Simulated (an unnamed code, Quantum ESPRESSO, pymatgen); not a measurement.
**FeSb2: is the PBEsol cell converged?**

A determination of FeSb2 (doi:10.3891/acta.chem.scand.23-3043, 1969; from the Crystallography Open Database) has the symmetry Pnnm by its coordinates and, in the standard setting, a = 5.8328 Å, b = 6.5376 Å, c = 3.1973 Å; the temperature isn't stated. Of 2 other database entries left by a screen for date, conditions and known doubts (one for each paper, copies merged, outliers from papers on other subjects dropped), 1 agrees within 0.3 % on the edges; their volumes differ by -0.5 to +3.0 %. The paper may order the axes otherwise. The database also has entries of this formula in Pnn2, which weren't examined. The runs start from another database entry of the same phase, one of these (a = 5.8230 Å, b = 6.5230 Å, c = 3.1940 Å). The calculations give a static lattice, without the thermal and zero-point expansion that the measured cell holds, so a cell somewhat smaller than measured can be the better one. Before PBEsol is judged against this, how far do numerical settings move its result?

Calculated with the unnamed code; plane-wave DFT, scalar-relativistic, without spin-orbit coupling; levels PBEsol, program as each step says.

Most raw output is cut from this account.

## 1. Starting point

It takes space group Pnnm (No. 58, orthorhombic). The conventional cell has a = 5.823 Å, b = 6.523 Å, c = 3.194 Å, α = 90.00°, β = 90.00°, γ = 90.00°. Nearest to Fe lie 6 Sb at 2.57 to 2.59 Å. Nearest to Sb lie 3 Fe at 2.57 to 2.59 Å. Farther neighbours are not listed.

Coordinates:

```cif
data_structure
_symmetry_space_group_name_H-M 'Pnnm'
_symmetry_Int_Tables_number 58
_cell_length_a 5.8230
_cell_length_b 6.5230
_cell_length_c 3.1940
_cell_angle_alpha 90.000
_cell_angle_beta 90.000
_cell_angle_gamma 90.000
_cell_volume 121.32
loop_
_atom_site_label
_atom_site_type_symbol
_atom_site_symmetry_multiplicity
_atom_site_Wyckoff_symbol
_atom_site_fract_x
_atom_site_fract_y
_atom_site_fract_z
_atom_site_occupancy
Fe1 Fe 2 a 0.00000 0.00000 0.00000 1
Sb1 Sb 4 g 0.18820 0.64370 0.00000 1
```

## 2. PBEsol, the base run

The work starts with PBEsol at the base settings of this series. The cutoff is 420 eV.

Input file input.yaml:

```yaml
crystal:
  lattice:
    - [5.823, 0.0, 0.0]
    - [0.0, 6.523, 0.0]
    - [0.0, 0.0, 3.194]
  atoms:
    - { symbol: Fe, position: [0.0, 0.0, 0.0], spin: 3.0 }
    - { symbol: Fe, position: [0.5, 0.5, 0.5], spin: 3.0 }
    - { symbol: Sb, position: [0.1882, 0.6437, 0.0] }
    - { symbol: Sb, position: [0.8118, 0.3563, 0.0] }
    - { symbol: Sb, position: [0.6882, 0.8563, 0.5] }
    - { symbol: Sb, position: [0.3118, 0.1437, 0.5] }
magnetization:
  spin_polarized: true
kpoints:
  mp_grid: { grid: [6, 5, 10] }
scf:
  occupations: { method: fermi_dirac, width: 0.05 }
hamiltonian:
  xc: pbesol
  pseudopotentials: { kind: paw, paw: { folder: soft_1 }, xc_functional: pbe }
relax:
  f_tol: 0.01
  max_steps: 60
  cell: { stress_tol: 0.02 }
output:
  forces: true
  stress: true
  write_density: true
  write_potential: true
  elf: true
  volumetric_format: npy
```

Launch:

```console
> dft run input.yaml --threads 4 --pin off --max-ram 10240MiB --backend cpu --events-out ev --progress --plain --runs-dir out
```

Run time: 2.9 min. Hardware: 4 threads of Arm Neoverse V1, shared host; peak memory 0.98 GiB; 11 min of CPU time.

The PAW files were generated with PBE; the program regenerates their frozen core and local potential for this functional.

Relaxation path:

| step | energy less that of the first step (eV) | largest force component (eV/Å) | pressure (GPa) | volume (Å³) |
| --- | --- | --- | --- | --- |
| 1 | 0.0000 | 0.2696 | -4.90 | 121.32 |
| 2 | -0.0340 | 0.2261 | 3.79 | 112.16 |
| 3 | -0.1072 | 0.0224 | -0.31 | 116.11 |
| 4 | -0.1095 | 0.0101 | -0.08 | 115.84 |
| 5 | -0.1096 | 0.0030 | 0.00 | 115.76 |
| 6 | -0.1096 | 0.0013 | 0.00 | 115.76 |
| 7* | -0.1079 | 0.0013 | 0.01 | 115.76 |

Relaxation steps marked * repeat the geometry before them on a plane-wave basis chosen anew for their cell, so energy and pressure can jump there.

The run keeps the 8 symmetry operations that it works with, so distortions that break them were not tested.

| conventional cell, symmetrised | before | after | change |
| --- | --- | --- | --- |
| a (Å) | 5.823 | 5.772 | -0.9 % |
| b (Å) | 6.523 | 6.429 | -1.4 % |
| c (Å) | 3.194 | 3.119 | -2.3 % |
| volume (Å³/atom) | 20.22 | 19.29 | -4.6 % |

The atoms that moved most (Å, as changes of fractional coordinates times the final cell):

| atom | dx | dy | dz | length |
| --- | --- | --- | --- | --- |
| Sb5 | 0.016 | -0.018 | 0.000 | 0.024 |
| Sb6 | -0.016 | 0.018 | 0.000 | 0.024 |
| Sb3 | 0.016 | 0.018 | 0.000 | 0.024 |
| Sb4 | -0.016 | -0.018 | 0.000 | 0.024 |

Final coordinates:

```cif
data_structure
_symmetry_space_group_name_H-M 'P 1'
_symmetry_Int_Tables_number 1
_cell_length_a 5.7724
_cell_length_b 6.4290
_cell_length_c 3.1194
_cell_angle_alpha 90.000
_cell_angle_beta 90.000
_cell_angle_gamma 90.000
_cell_volume 115.76
loop_
_atom_site_label
_atom_site_type_symbol
_atom_site_fract_x
_atom_site_fract_y
_atom_site_fract_z
_atom_site_occupancy
Fe1 Fe 0.00000 0.00000 0.00000 1
Fe2 Fe 0.50000 0.50000 0.50000 1
Sb3 Sb 0.19101 0.64648 0.00000 1
Sb4 Sb 0.80899 0.35352 0.00000 1
Sb5 Sb 0.69101 0.85352 0.50000 1
Sb6 Sb 0.30899 0.14648 0.50000 1
```

Conventional cell: a = 5.7725 Å (-1.03 %), b = 6.4290 Å (-1.66 %), c = 3.1194 Å (-2.44 %); volume 19.294 Å³ an atom; the starting moments died out.

PBEsol: volume error -5.1 %.

## 3. PBEsol, k-mesh 4×4×8

This run takes the base input with another k-mesh, to see whether the cell has converged in Brillouin-zone sampling.

Changes to input.yaml since step 2:

```diff
@@ -15,3 +15,3 @@
 kpoints:
-  mp_grid: { grid: [6, 5, 10] }
+  mp_grid: { grid: [4, 4, 8] }
 scf:
@@ -28,5 +28 @@
   stress: true
-  write_density: true
-  write_potential: true
-  elf: true
-  volumetric_format: npy
```

Run time: 97 s. Hardware: 4 threads; peak memory 0.79 GiB.

Conventional cell: a = 5.7737 Å (-1.01 %), b = 6.4291 Å (-1.66 %), c = 3.1180 Å (-2.48 %); volume 19.290 Å³ an atom; the starting moments died out.

PBEsol, k-mesh 4×4×8: volume error -5.1 %, against -5.1 % for PBEsol; the edges move by 0.04 % at most.

## 4. PBEsol, cutoff 300 eV

This run takes the base input with another plane-wave cutoff. Stress converges more slowly with the basis than energy does, so cells feel a low cutoff first.

Changes to input.yaml since step 3:

```diff
@@ -15,3 +15,3 @@
 kpoints:
-  mp_grid: { grid: [4, 4, 8] }
+  mp_grid: { grid: [6, 5, 10] }
 scf:
@@ -28 +28,3 @@
   stress: true
+basis:
+  ecutwfc: 300
```

The job ended after 4.1 min (4 threads; peak memory 0.74 GiB).

Conventional cell: a = 5.7857 Å (-0.81 %), b = 6.4425 Å (-1.45 %), c = 3.1270 Å (-2.20 %); volume 19.426 Å³ an atom; the starting moments died out.

PBEsol, cutoff 300 eV: volume error -4.4 %, against -5.1 % for PBEsol; the edges move by 0.24 % at most.

## 5. PBEsol, cutoff 600 eV

Changes to input.yaml since step 4:

```diff
@@ -29,2 +29,2 @@
 basis:
-  ecutwfc: 300
+  ecutwfc: 600
```

Elapsed: 4.5 min, on 4 threads; peak memory 1.4 GiB.

Conventional cell: a = 5.7724 Å (-1.04 %), b = 6.4289 Å (-1.66 %), c = 3.1193 Å (-2.44 %); volume 19.293 Å³ an atom; the starting moments died out.

PBEsol, cutoff 600 eV: volume error -5.1 %, against -5.1 % for PBEsol; the edges move by 0.00 % at most.

## 6. PBEsol, no spin

Spin polarisation is switched off, as a check that the run whose moments died equals one without spin.

input.yaml, the sections that differ from step 5:

```yaml
crystal:
  lattice:
    - [5.823, 0.0, 0.0]
    - [0.0, 6.523, 0.0]
    - [0.0, 0.0, 3.194]
  atoms:
    - { symbol: Fe, position: [0.0, 0.0, 0.0] }
    - { symbol: Fe, position: [0.5, 0.5, 0.5] }
    - { symbol: Sb, position: [0.1882, 0.6437, 0.0] }
    - { symbol: Sb, position: [0.8118, 0.3563, 0.0] }
    - { symbol: Sb, position: [0.6882, 0.8563, 0.5] }
    - { symbol: Sb, position: [0.3118, 0.1437, 0.5] }
scf:
  occupations: { method: fermi_dirac, width: 0.05 }
  max_iter: 80
relax:
  f_tol: 0.01
  max_steps: 30
  cell: { stress_tol: 0.02 }
# kpoints, hamiltonian, output: as in step 5
# magnetization: removed
# basis: removed
```

The job ended after 48 s (4 threads; peak memory 0.7 GiB; 3.1 min of CPU time).

Conventional cell: a = 5.7725 Å (-1.03 %), b = 6.4290 Å (-1.66 %), c = 3.1194 Å (-2.44 %); volume 19.294 Å³ an atom.

PBEsol, no spin: volume error -5.1 %, against -5.1 % for PBEsol; the edges move by 0.00 % at most, and both runs are without moments.

## 7. Side by side

| run | Δa (%) | Δb (%) | Δc (%) | ΔV (%) | largest atom shift from the start (Å) | wall time |
| --- | --- | --- | --- | --- | --- | --- |
| PBEsol | -1.03 | -1.66 | -2.44 | -5.1 | 0.024 | 2.9 min |
| PBEsol, k-mesh 4×4×8 | -1.01 | -1.66 | -2.48 | -5.1 | 0.024 | 97 s |
| PBEsol, cutoff 300 eV | -0.81 | -1.45 | -2.20 | -4.4 | 0.023 | 4.1 min |
| PBEsol, cutoff 600 eV | -1.04 | -1.66 | -2.44 | -5.1 | 0.024 | 4.5 min |
| PBEsol, no spin | -1.03 | -1.66 | -2.44 | -5.1 | 0.024 | 48 s |

Shifts are changes of fractional coordinates times the final cell. The unnamed code times are on 4 threads of Arm Neoverse V1, shared host.

## 8. Outcome

- measured volume: 20.320 Å³ an atom
- PBEsol, base settings: 19.294 Å³ an atom (-5.1 %)
- range over the runs of the table: -5.1 to -4.4 %

What this shows: Among the runs of the table, settings move the PBEsol volume by 0.7 points at most (PBEsol, cutoff 300 eV) and single edges by 0.24 %, against a volume error of -5.1 % in the base run. A higher cutoff moves no edge by more than 0.01 %; the mesh wasn't tightened in the runs shown. Thermal and zero-point motion add to the measured volume, from a few tenths of a percent in stiff or open networks to a few percent in soft salts, soft metals and crystals of the lightest elements. A static lattice lacks it, so the fair target lies below the measured volume, by an amount that wasn't calculated. The other entries differ from the reference by up to 3.0 % in volume. The series held 13 more runs that this account leaves out, of which 6 used unsound settings on purpose and 2 others didn't finish. Their results may lie outside the ranges given here.

[Logs are printed without paths, hosts, clocks, repeated set-up lines and the standing remarks that a program may print on its own settings, such as how far it seeks lower states.]

[Hosts, paths, dates, database ids (printed as entryN), source tags and the programs' standing remarks are cut or masked in the printed files.]

[Quantum ESPRESSO's closing line is left out.]

[This study's Quantum ESPRESSO runs used version 7.5.]
